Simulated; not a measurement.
# Sc_i (4-fold void) in ScF3 (Pm-3m), charge +1

Wanted: the geometry of Sc_i (4-fold void) at charge +1 in ScF3 (Pm-3m), and the states that it brings. We take a cell of 48 host atoms with 1 Sc put in.

Calculated with an electronic-structure code; plane-wave PAW DFT, LDA and PBEsol; relaxation and single points of a defect supercell at fixed charge in a uniform background.

Most raw output is cut from this account.

## Step 1: The structure

The cell holds 49 atoms: 13 Sc and 36 F. Its edges and angles: a = 8.884 Å, b = 8.884 Å, c = 11.238 Å, α = 71.6°, β = 71.6°, γ = 66.4°. It derives from ScF3 (space group Pm-3m). Nearest the centre at fractional (0.251, 0.749, 0.375): Sc49 at 0.00 Å, F20 at 1.98 Å, F11 at 1.98 Å, F9 at 1.99 Å, F21 at 1.99 Å, Sc5 at 2.80 Å, Sc3 at 2.81 Å, Sc6 at 2.81 Å. The cell carries charge +1.

The host's dielectric constants go in as inputs: 2.28 for the electrons alone, 7.95 with the ions, computed on the host (DFPT, LDA).

The cell's shortest repeat is 8.9 Å.

## Step 2: Geometry, LDA

The atoms start from small random displacements. Forces are taken at one point at (¼, ¼, ¼). The cell holds 1 electron fewer than the neutral one, with a uniform background that keeps it neutral on the whole.

qp1.relax/input.yaml

```yaml
crystal:
  lattice:
    - [-2.80940476, 4.86603183, 6.88161698]
    - [5.61880952, 5.0e-08, 6.88161701]
    - [5.61880952, 9.73206357, -7.0e-08]
  atoms:
    - { symbol: Sc, position: [0.0, 0.0, 0.0] }
    - { symbol: Sc, position: [0.0, 0.33333333, 0.16666667] }
    - { symbol: Sc, position: [0.0, 0.66666667, 0.33333333] }
    - { symbol: Sc, position: [0.5, 0.16666667, 0.08333333] }
    - { symbol: Sc, position: [0.5, 0.5, 0.25] }
    - { symbol: Sc, position: [0.5, 0.83333333, 0.41666667] }
    - { symbol: F, position: [1.75e-06, 0.16666491, 0.08333421] }
    - { symbol: F, position: [1.75e-06, 0.49999825, 0.25000088] }
    - { symbol: F, position: [1.75e-06, 0.83333158, 0.41666754] }
    - { symbol: F, position: [0.50000175, 0.33333158, 0.16666754] }
    - { symbol: F, position: [0.50000175, 0.66666491, 0.33333421] }
    - { symbol: F, position: [0.50000175, 0.99999825, 8.8e-07] }
    - { symbol: F, position: [0.49999825, 1.75e-06, 0.25000088] }
    - { symbol: F, position: [0.49999825, 0.33333509, 0.41666754] }
    - { symbol: F, position: [0.49999825, 0.66666842, 0.08333421] }
    - { symbol: F, position: [0.99999825, 0.16666842, 0.33333421] }
    - { symbol: F, position: [0.99999825, 0.50000175, 8.8e-07] }
    - { symbol: F, position: [0.99999825, 0.83333509, 0.16666754] }
    - { symbol: F, position: [0.25, 0.25, 0.12499825] }
    - { symbol: F, position: [0.25, 0.58333333, 0.29166491] }
    - { symbol: F, position: [0.25, 0.91666667, 0.45833158] }
    - { symbol: F, position: [0.75, 0.08333333, 0.04166491] }
    - { symbol: F, position: [0.75, 0.41666667, 0.20833158] }
    - { symbol: F, position: [0.75, 0.75, 0.37499825] }
    - { symbol: Sc, position: [0.0, 0.0, 0.5] }
    - { symbol: Sc, position: [0.0, 0.33333333, 0.66666667] }
    - { symbol: Sc, position: [0.0, 0.66666667, 0.83333333] }
    - { symbol: Sc, position: [0.5, 0.16666667, 0.58333333] }
    - { symbol: Sc, position: [0.5, 0.5, 0.75] }
    - { symbol: Sc, position: [0.5, 0.83333333, 0.91666667] }
    - { symbol: F, position: [1.75e-06, 0.16666491, 0.58333421] }
    - { symbol: F, position: [1.75e-06, 0.49999825, 0.75000088] }
    - { symbol: F, position: [1.75e-06, 0.83333158, 0.91666754] }
    - { symbol: F, position: [0.50000175, 0.33333158, 0.66666754] }
    - { symbol: F, position: [0.50000175, 0.66666491, 0.83333421] }
    - { symbol: F, position: [0.50000175, 0.99999825, 0.50000088] }
    - { symbol: F, position: [0.49999825, 1.75e-06, 0.75000088] }
    - { symbol: F, position: [0.49999825, 0.33333509, 0.91666754] }
    - { symbol: F, position: [0.49999825, 0.66666842, 0.58333421] }
    - { symbol: F, position: [0.99999825, 0.16666842, 0.83333421] }
    - { symbol: F, position: [0.99999825, 0.50000175, 0.50000088] }
    - { symbol: F, position: [0.99999825, 0.83333509, 0.66666754] }
    - { symbol: F, position: [0.25, 0.25, 0.62499825] }
    - { symbol: F, position: [0.25, 0.58333333, 0.79166491] }
    - { symbol: F, position: [0.25, 0.91666667, 0.95833158] }
    - { symbol: F, position: [0.75, 0.08333333, 0.54166491] }
    - { symbol: F, position: [0.75, 0.41666667, 0.70833158] }
    - { symbol: F, position: [0.75, 0.75, 0.87499825] }
    - { symbol: Sc, position: [0.250965, 0.749035, 0.374517] }
  host:
    repeats: [1, 1, 2]
    atoms:
      - { symbol: Sc, position: [0.0, 0.0, 0.0] }
      - { symbol: Sc, position: [0.0, 0.33333333, 0.33333333] }
      # ... 22 more atoms of the perfect host
total_charge: 1
basis:
  ecutwfc: 420
  xc_grid: 2
hamiltonian:
  xc: lda
kpoints:
  mp_grid: { grid: [1, 1, 1], shift: [0.25, 0.25, 0.25] }
scf:
  occupations: { method: fixed }
  max_iter: 100
output:
  forces: true
  charged_corrections:
    epsilon: 2.28
    static_epsilon: 7.95
    defect_position: [0.250965, 0.749035, 0.374517]
relax:
  f_tol: 0.02
  max_steps: 80
  random_displacement: { seed: 2139 }
checkpoint:
  write: "../qp1.relax.run"
  compress: false
  write_wavefunctions: true
  write_every: 100000
```

On the command line:

```sh
> dft run input.yaml --threads 4 --pin off --max-ram 6594MiB --backend cpu --events-out ev --progress --plain --runs-dir out
```

It took 2.2 min on 4 threads of Arm Neoverse V2, shared host; peak memory 1.2 GiB.

Relaxation path:

```
step  energy less that of the first step (eV)  largest force component (eV/Å)
   1                                   0.0000                          3.9236
   2                                  -1.7533                          1.8439
   3                                  -2.4361                          0.3705
   4                                  -2.6013                          0.3587
   5                                  -2.7769                          0.2920
   6                                  -2.9857                          0.3335
   7                                  -3.1716                          0.2479
   8                                  -3.2230                          0.2348
   9                                  -3.2754                          0.1320
  10                                  -3.2790                          0.1749
  11                                  -3.2771                          0.2425
  12                                  -3.3006                          0.0725
  13                                  -3.3058                          0.0690
  14                                  -3.3072                          0.0344
  15                                  -3.3079                          0.0160
```

Relaxation step 11 was tried and not accepted.

The atoms that moved most (Å, from the sites as typed, ahead of the random displacement, the mean shift of all atoms taken out):

```
atom      dx      dy      dz  length
Sc49  -0.236   0.581  -0.790   1.009
 F14   0.639  -0.111  -0.090   0.655
 F41  -0.129   0.334   0.512   0.625
 F21  -0.211  -0.022  -0.308   0.373
 F20  -0.116  -0.270   0.120   0.318
 F16  -0.285   0.049   0.015   0.290
 F46   0.060  -0.236   0.120   0.272
 F47  -0.003  -0.214   0.166   0.271
```

The largest force component ends at 0.0160 eV/Å, within the tolerance of 0.02 eV/Å. The energy fell by 3.31 eV, counted from the randomly displaced start.

Neighbours of Sc49 at the end:

```
atom  distance (Å)
 F20         2.108
 F41         2.156
 F14         2.183
 F21         2.185
 F11         2.190
  F9         2.192
 Sc3         2.767
 Sc5         2.881
```

## Step 3: Levels and charges at this geometry

This run also reports how far each state near the gap is spread.

qp1.point/input.yaml

```yaml
crystal:
  checkpoint: "../qp1.relax.run"
  host: checkpoint
total_charge: 1
basis:
  ecutwfc: 420
  xc_grid: 2
hamiltonian:
  xc: lda
kpoints:
  mp_grid: { grid: [1, 1, 1], shift: [0.25, 0.25, 0.25] }
scf:
  occupations: { method: fixed }
  max_iter: 100
output:
  forces: true
  eigenvalues: true
  charged_corrections:
    epsilon: 2.28
    static_epsilon: 7.95
    defect_position: [0.250965, 0.749035, 0.374517]
  eigenstates: { localisation: true }
  populations: true
  band_densities: [{ bands: [v1, v1] }, { bands: [c1, c1] }]
  write_density: true
  write_potential: true
  volumetric_format: npy
checkpoint:
  write: "../qp1.point.run"
  compress: false
  write_wavefunctions: false
  write_every: 100000
```

It took 20 s on 4 threads; peak memory 1.2 GiB; 75 s of CPU time.

States next to the filling edge at the first k-point, on the run's own zero (eigenstates.tsv). The participation number counts the atoms that a state is spread over, of 49; bands count from 0.

```
spin  band  energy (eV)  occupation  participation  largest share on  share
both   191       -0.066        2.00            8.6               F38   0.19
both   192       -0.051        2.00           15.2               F17   0.15
both   193       -0.041        2.00           17.9               F17   0.11
both   194        0.031        2.00           12.9               F17   0.12
both   195        0.121        2.00           11.6               F45   0.14
both   196        6.338        2.00            5.6              Sc49   0.36
both   197        6.674        0.00           15.3              Sc28   0.13
both   198        6.723        0.00           11.9              Sc26   0.17
both   199        6.728        0.00           16.5              Sc28   0.12
both   200        6.776        0.00           17.0              Sc26   0.10
both   201        6.797        0.00            4.3              Sc49   0.46
```

Under LDA at one point at (¼, ¼, ¼), the highest filled state is spread over 6 of 49 atoms, and the lowest empty one, 0.34 eV above it, is spread over 15 of 49 atoms.

Löwdin populations of the atoms near the centre, and their excess over far atoms of the same element, which can also hold differences between inequivalent host sites (the log counts sites from 0):

```
atom  distance from the centre (Å)  electrons  excess
Sc49                          1.02      9.917   0.304
 F21                          1.67      7.444   0.018
 F11                          1.88      7.428   0.002
  F9                          2.05      7.421  -0.006
 F20                          2.12      7.394  -0.033
 Sc6                          2.86      9.652   0.038
 Sc3                          2.88      9.781   0.167
 F14                          2.91      7.460   0.033
```

Smooth density of the highest filled band in the bc plane at fractional x = 0.251, through the centre, with atoms of F and Sc within 0.45 Å of it.

Values in Å⁻³, 13 rows by 16 columns, each cell a mean:
```
0.00 0.00 0.00 0.00 0.00 0.00 0.00 0.00 0.00 0.00 0.00 0.00 0.00 0.00 0.00 0.00
0.00 0.00 0.00 0.00 0.00 0.00 0.00 0.00 0.00 0.00 0.00 0.00 0.00 0.00 0.00 0.00
0.00 0.00 0.00 0.00 0.00 0.00 0.00 0.00 0.00 0.00 0.00 0.00 0.00 0.00 0.00 0.00
0.00 0.00 0.00 0.00 0.00 0.00 0.00 0.00 0.00 0.00 0.00 0.00 0.00 0.00 0.00 0.00
0.00 0.00 0.00 0.00 0.00 0.00 0.00 0.00 0.00 0.00 0.00 0.00 0.00 0.00 0.00 0.00
0.00 0.00 0.00 0.00 0.00 0.00 0.00 0.00 0.00 0.00 0.00 0.00 0.00 0.00 0.00 0.00
0.00 0.00 0.00 0.00 0.00 0.00 0.00 0.00 0.00 0.04 0.14 0.01 0.00 0.00 0.00 0.00
0.00 0.00 0.00 0.00 0.00 0.00 0.00 0.00 0.00 0.07 0.30 0.02 0.00 0.00 0.00 0.00
0.00 0.00 0.00 0.00 0.00 0.00 0.00 0.00 0.00 0.00 0.01 0.00 0.00 0.00 0.00 0.00
0.00 0.00 0.00 0.00 0.00 0.00 0.00 0.00 0.00 0.01 0.00 0.00 0.00 0.00 0.00 0.00
0.00 0.00 0.00 0.00 0.00 0.00 0.00 0.00 0.00 0.00 0.00 0.00 0.00 0.00 0.00 0.00
0.00 0.00 0.00 0.00 0.00 0.00 0.00 0.00 0.00 0.00 0.00 0.00 0.00 0.00 0.00 0.00
0.00 0.00 0.00 0.00 0.00 0.00 0.00 0.00 0.00 0.00 0.00 0.00 0.00 0.00 0.00 0.00
```
Columns run along b (8.9 Å), rows up along c (11.2 Å). Atoms in or near the plane, at fractional coordinates: F at (0.26, 0.12), F at (0.60, 0.26), F at (0.88, 0.46), F at (0.24, 0.65), F at (0.58, 0.79), F at (0.92, 0.95), Sc at (0.64, 0.44).

Smooth density of the lowest empty band in the bc plane at fractional x = 0.251, through the centre, with atoms of F and Sc within 0.45 Å of it.

Values in units of 1e-3 Å⁻³, 13 rows by 16 columns, each cell a mean:
```
0.1 0.0 0.0 0.0 0.0 0.0 0.0 0.0 0.0 0.0 0.0 0.0 0.0 0.1 1.0 1.1
0.1 0.0 0.0 0.0 0.0 0.0 0.0 0.1 0.2 0.1 0.0 0.0 0.0 0.0 0.1 0.3
0.0 0.0 0.0 0.0 0.0 0.0 0.0 0.0 0.6 2.4 0.2 0.0 0.0 0.0 0.0 0.0
0.0 0.0 0.1 0.3 0.0 0.0 0.0 0.0 0.1 0.9 0.4 0.0 0.0 0.0 0.0 0.0
0.0 0.0 0.2 1.5 1.8 0.1 0.1 0.2 0.2 0.1 0.0 0.0 0.0 0.0 0.0 0.0
0.0 0.0 0.0 0.1 0.3 0.1 0.1 0.5 1.3 1.1 0.1 0.0 0.0 0.1 0.0 0.0
0.0 0.0 0.0 0.0 0.0 0.0 0.0 0.4 2.9 9.0 3.5 1.1 0.2 1.5 1.0 0.1
0.0 0.0 0.0 0.0 0.0 0.0 0.0 0.0 0.3 2.9 8.2 6.1 0.9 0.4 2.3 0.4
0.0 0.0 0.0 0.0 0.0 0.0 0.0 0.0 0.2 0.3 0.6 3.5 1.9 0.5 0.1 0.1
0.0 0.0 0.0 0.0 0.0 0.0 0.0 0.0 0.5 1.5 1.1 0.2 0.4 0.3 0.1 0.0
0.0 0.0 0.1 0.3 0.2 0.0 0.0 0.0 0.0 0.1 0.3 0.0 0.0 0.0 0.0 0.0
0.0 0.0 0.0 0.3 1.0 0.3 0.0 0.0 0.0 0.0 0.0 0.0 0.0 0.0 0.0 0.0
0.0 0.0 0.0 0.0 0.1 0.1 0.0 0.0 0.0 0.0 0.0 0.0 0.0 0.1 0.3 0.1
```
Columns run along b (8.9 Å), rows up along c (11.2 Å). Atoms in or near the plane, at fractional coordinates: F at (0.26, 0.12), F at (0.60, 0.26), F at (0.88, 0.46), F at (0.24, 0.65), F at (0.58, 0.79), F at (0.92, 0.95), Sc at (0.64, 0.44).

Valence density in the bc plane at fractional x = 0.251, through the centre, with atoms of F and Sc within 0.45 Å of it. It is the smooth field of the valence electrons, not physical close to the nuclei.

Ten steps, logarithmic in the rise over the least value, from '_' (0 e/Å³) to '@' (11 e/Å³), each cell a mean:
```
==..____________________________________::**@@@@##
==::____________________________________..==%%@@%%
--..____________________..::::..__________..--++++
..____________________..==****++::____________....
______________________..++%%@@%%++::______________
________....__________..--**@@%%**--..____________
______::--====::________..::==++==::______________
____..--**%%%%**::__________......________________
______::++@@@@%%==..______________________________
______..--**##**==..______________________________
__________..::::::..__________..______..::::....__
________________________..::==++==::..--++##**==..
..____________________....--**%%%%**----##@@@@##--
..______________________..--**%%@@%%++--++%%@@##==
..______________________....--**####==::::--====::
________________________..--==------::____........
______________________..--**%%##++::..____________
________________________--**@@@@##==..____________
________........________..--**%%##==..____________
______..--++**==::________..::----::..____________
______..==%%@@%%++::______________________________
______..--**@@@@**--..____________________________
________..--++++==::____________________....::....
..__________........____________________::==****--
```
Columns run along b (8.9 Å), rows up along c (11.2 Å). Atoms in or near the plane, at fractional coordinates: F at (0.26, 0.12), F at (0.60, 0.26), F at (0.88, 0.46), F at (0.24, 0.65), F at (0.58, 0.79), F at (0.92, 0.95), Sc at (0.64, 0.44).

## Step 4: Single point, PBEsol

PBEsol on the same structure is run to see how far the result rests on the functional, though not on the errors that semilocal functionals share.

qp1.pbesol/input.yaml

```yaml
crystal:
  checkpoint: "../qp1.relax.run"
  host: checkpoint
total_charge: 1
basis:
  ecutwfc: 420
  xc_grid: 2
hamiltonian:
  xc: pbesol
kpoints:
  mp_grid: { grid: [1, 1, 1], shift: [0.25, 0.25, 0.25] }
scf:
  occupations: { method: fermi_dirac, width: 0.01 }
  max_iter: 100
output:
  forces: true
  eigenvalues: true
  charged_corrections:
    epsilon: 2.28
    static_epsilon: 7.95
    defect_position: [0.250965, 0.749035, 0.374517]
checkpoint:
  read: "../qp1.relax.run"
  write: "../qp1.pbesol.run"
  compress: false
  write_wavefunctions: false
  write_every: 100000
```

It took 14 s on 4 threads; peak memory 1.3 GiB; 53 s of CPU time.

Under PBEsol at one point at (¼, ¼, ¼) the largest force component on this structure is 0.21 eV/Å, so it isn't at rest in these settings. Filled and empty levels lie 0.36 eV apart, against 0.34 eV under LDA at the same k-points.

## Step 5: Outcome

```
charge                                                                 : +1
total moment                                                           : none, the run has no spin polarisation
energy gained in the first finished relaxation of this state as set up : 3.31 eV, from the start as set up
largest displacement from the places given at the start (LDA)          : 1.01 Å
neighbours of Sc49 (LDA)                                               : F 2.11, F 2.16, F 2.18, F 2.18, F 2.19, F 2.19 Å
highest filled state at the first k-point                              : spread over 6 of 49 atoms
lowest empty state at the first k-point                                : 0.34 eV above it, spread over 15 of 49 atoms
```

What this shows: At charge +1 the cell relaxes by 3.31 eV from its start (a figure that depends in part on that start) in its first finished relaxation; after the last one (LDA) atoms stand up to 1.01 Å from the places given at the start; at the first k-point the highest filled state is spread over 6 of 49 atoms and the lowest empty one lies 0.34 eV above it. The energy fell by 3.308 eV from the randomly displaced start; against the sites as typed, Sc49 ends farthest off, by 1.01 Å, once the mean shift is taken out. Sc49 ends 1.02 Å from where it was put, so the defect's name tells the start alone. Filled and empty levels lie under 1 eV apart, and no spin-polarised run was made, so a triplet could lie lower. Limits: one k-point off the zone centre stands for the whole zone; the images are only 8.9 Å apart; LDA makes the gap too small and tends to spread out bound carriers.

[Logs are printed without paths, hosts, clocks, repeated set-up lines and the standing remarks that a program may print on its own settings, such as how far it seeks lower states.]

[Hosts, paths, dates, database ids (printed as entryN), source tags and the programs' standing remarks are cut or masked in the printed files.]

[A defect's name tells the site on which it was built; relaxed atoms can leave that site.]

[For some hosts the program warned that the k-mesh of the response run may be too coarse for force constants and the static dielectric constant; such warnings are not shown here.]
